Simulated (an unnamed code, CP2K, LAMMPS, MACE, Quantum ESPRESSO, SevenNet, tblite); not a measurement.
**Glassy 40SiO2-28Al2O3-16Li2O-16SrO (mol %) (85 atoms) under volume change, by several methods**

How stiff is glassy 40SiO2-28Al2O3-16Li2O-16SrO (mol %) (85 atoms) under an even change of volume, and do other programs and learned potentials give the same pressure and slope as plane waves?

Results are calculated, not measured.

## 1. Set-up

The cell holds 85 atoms (10 Si, 14 Al, 8 Li, 4 Sr and 49 O), with edges of 9.78, 9.78 and 9.78 Å. Recipe: 85 atoms (10 Si, 14 Al, 8 Li, 4 Sr, 49 O) placed at random at 3.29 g/cm³, melted at 4000 K for 10 ps at fixed volume with the Morse and Coulomb pair potential with partial charges (Pedone, Malavasi, Menziani, Cormack and Segre, J. Phys. Chem. B 110, 11780 (2006)). Quenched from 4000 K to 300 K at 6 K/ps and fixed volume, held 5 ps, then minimised at fixed cell. Then the atoms were relaxed with SevenNet 0 in the fixed cell.

Bonds by pair of elements; cutoffs follow the first minimum of g(r), held within bounds set by covalent radii, and pairs that aren't listed don't count as bonded:

```
pair A-B  cutoff (Å)  bonds  mean length (Å)  spread (Å)  shortest (Å)  B about A  A about B
    O-Al        2.23     65             1.85       0.093          1.72       1.33       4.64
    O-Si        2.08     40             1.64       0.024          1.59      0.816          4
    O-Li        2.58     38             2.10        0.17          1.80      0.776       4.75
    O-Sr        3.05     29             2.64       0.135          2.32      0.592       7.25
```

The cutoff for O-Sr falls short of the minimum of g(r), so counts run low and odd coordinations can be artefacts.

## 2. The reference input

Quantum ESPRESSO 7.5: Kohn-Sham DFT, PBE, SSSP efficiency 1.3.0 pseudopotentials, plane waves. Its input, pw.in, for the unchanged cell:

```
&control
  calculation = 'scf'
  pseudo_dir = './pseudo'
  outdir = './tmp'
  disk_io = 'none'
  tprnfor = .true.
  tstress = .true.
/
&system
  ibrav = 0
  nat = 85
  ntyp = 5
  ecutwfc = 60
  ecutrho = 480
  nosym = .true.
  occupations = 'smearing'
  smearing = 'fd'
  degauss = 0.003675
/
&electrons
  conv_thr = 4.3e-07
  electron_maxstep = 100
  mixing_beta = 0.4
  mixing_mode = 'plain'
  diagonalization = 'david'
/
ATOMIC_SPECIES
Si 28.085 Si.upf
Al 26.982 Al.upf
Li 6.940 Li.upf
Sr 87.620 Sr.upf
O 15.999 O.upf
CELL_PARAMETERS angstrom
9.77550 0.00000 0.00000
0.00000 9.77550 0.00000
0.00000 0.00000 9.77550
ATOMIC_POSITIONS crystal
Si 0.81885 0.84103 0.19173
Si 0.87563 0.07923 0.41776
Si 0.98232 0.62658 0.70282
Si 0.25339 0.79323 0.32740
[... 79 atom lines left out ...]
O 0.49510 0.50153 0.85934
O 0.53443 0.67256 0.65688
K_POINTS gamma
```

```console
$ OMP_NUM_THREADS=1 mpirun -np 2 pw.x -in pw.in > output.txt
```

Elapsed: 4.3 min, on 2 MPI ranks of Arm Neoverse V2, shared host; peak memory 2.7 GiB; 8.5 min of CPU time.

It converged with an r.m.s. force component of 0.055 eV/Å and a pressure of 3.1 GPa.

## 3. Programs and settings

Every level solves the same cells as single points. CPU time is summed over a level's finished runs, on a host shared with the other runs, so it is rough; the force column is the median over cells of the r.m.s. difference of force components from the reference.

```
                level                       basis or training data  k-points  runs finished  CPU time  peak memory (GiB)  force difference (meV/Å)
              QE, PBE      plane waves, SSSP efficiency, 60/480 Ry         Γ         3 of 3    26 min                2.8                 reference
CP2K double zeta, LDA  DZVP-MOLOPT-SR, GTH-PADE potentials, 800 Ry         Γ         3 of 3         -                  -                       162
       tblite GFN1-xTB   tight binding with its own dispersion term         Γ         3 of 3         -                  -                       780
    MACE MP-0b3 medium           trained on PBE(+U) plane-wave data         -         3 of 3         -                  -                        59
            SevenNet 0           trained on PBE(+U) plane-wave data         -         3 of 3         -                  -                        53
```

The reference's own r.m.s. force component runs from 52 to 58 meV/Å over these cells. SevenNet 0 relaxed the atoms, so in the cells that it relaxed its own forces are small, and its entry isn't an independent test there.

## 4. Pressure against volume

The cell is scaled evenly, and at each volume SevenNet 0 relaxes the atoms again before the single points. The unchanged volume is 10.990 Å³ an atom. Pressures in GPa:

```
                level    -3 %       0    +3 %
              QE, PBE    6.09    3.09    0.30
CP2K double zeta, LDA   -3.28   -5.75   -8.04
      tblite GFN1-xTB  -27.20  -26.26  -25.55
   MACE MP-0b3 medium    5.74    2.92    0.31
           SevenNet 0    5.55    2.77    0.13
```

Energy less that of the unchanged cell at the same level, in meV an atom:

```
                level    -3 %   +3 %
              QE, PBE    9.24  -3.80
CP2K double zeta, LDA   -5.41   9.87
      tblite GFN1-xTB  -64.09  62.07
   MACE MP-0b3 medium    8.82  -3.50
           SevenNet 0    8.26  -2.98
```

## 5. Moduli

From the three volumes nearest the unchanged one: B from the slope of pressure against ln V and from the curvature of the energy, the pressure that the slope of the energy implies, and the volume change at which the printed pressure crosses zero (a dash if it doesn't within the range).

```
                level  B from pressures (GPa)  B from energies (GPa)  printed pressure (GPa)  pressure from energies (GPa)  zero pressure at (%)
              QE, PBE                    96.5                   88.1                    3.09                          3.17                     -
CP2K double zeta, LDA                    79.3                   72.2                   -5.75                         -3.71                     -
      tblite GFN1-xTB                   -27.5                  -32.7                  -26.26                        -30.65                     -
   MACE MP-0b3 medium                    90.4                   86.1                    2.92                          2.99                     -
           SevenNet 0                    90.3                   85.6                    2.77                          2.73                     -
```

As a check by hand on the reference: from -3 to +3 % the pressure falls by 5.79 GPa while ln V grows by 0.0600, a ratio of 96.5 GPa.

Gap between the highest filled and the lowest empty level on the runs' k-points, in eV:

```
                level  -3 %     0  +3 %
              QE, PBE  4.50  4.27  4.07
CP2K double zeta, LDA  4.31  4.06  3.85
```

## 6. Findings

The plane-wave reference (PBE) gives a bulk modulus of 96.5 GPa from its pressures, at a volume where its pressure is 3.09 GPa, and the pressure stays positive over the whole range. Other functionals: CP2K double zeta, LDA 79.3 GPa (-18 %); its pressure lies -8.83 GPa from the reference's. Learned potentials: MACE MP-0b3 medium 90.4 GPa (-6 %) and SevenNet 0 90.3 GPa (-6 %); their pressures lie -0.31 to -0.16 GPa from the reference's.

Tight binding: tblite GFN1-xTB -27.5 GPa (-128 %); its pressure lies -29.34 GPa from the reference's. The moduli are read at one volume but at unlike pressures, and a cell under tension is as a rule softer than one under compression. Moduli from the energies run from -33 to 88 GPa and part from those from pressures by as much as +19 % (tblite GFN1-xTB); they rest on small differences of energy. A negative modulus (tblite GFN1-xTB) is no property of the material. Where other levels give a positive one on the same cells, the fault lies with that level's energies; else the atoms may sit in unlike minima at the volumes used. Printed pressure and the slope of the energy part noticeably for tblite GFN1-xTB; the atoms move along a path that isn't these levels' own, so their forces do work along it, and an error in the stress can't be told from that. The reference's gap falls as the cell grows, from 4.50 eV at -3 % to 4.07 eV at +3 %.

**Limits.** The atoms follow SevenNet 0, not each level's own minimum, so these moduli only approach relaxed ones and hang on that choice. Three points at finite strain give rough moduli, at the given volume rather than at zero pressure. Pressures at a fixed plane-wave cutoff or in a small atom-centred basis hold some basis error. The quench rate of 6 K/ps is many orders above laboratory rates, so the cell is likely richer in defects and strain than a real sample. The reference samples only Γ, in a cell whose shortest periodic width is 10 Å. The reference isn't exact: its cutoffs and mesh weren't converged further here. Where levels are smeared, the DFT runs use Fermi–Dirac occupations at 580 K (0.05 eV), and energies are free energies.

[Logs are printed without paths, hosts, clocks, repeated set-up lines and the standing remarks that a program may print on its own settings, such as how far it seeks lower states.]

[Hosts, paths, dates, database ids (printed as entryN), source tags and the programs' standing remarks are cut or masked in the printed files.]
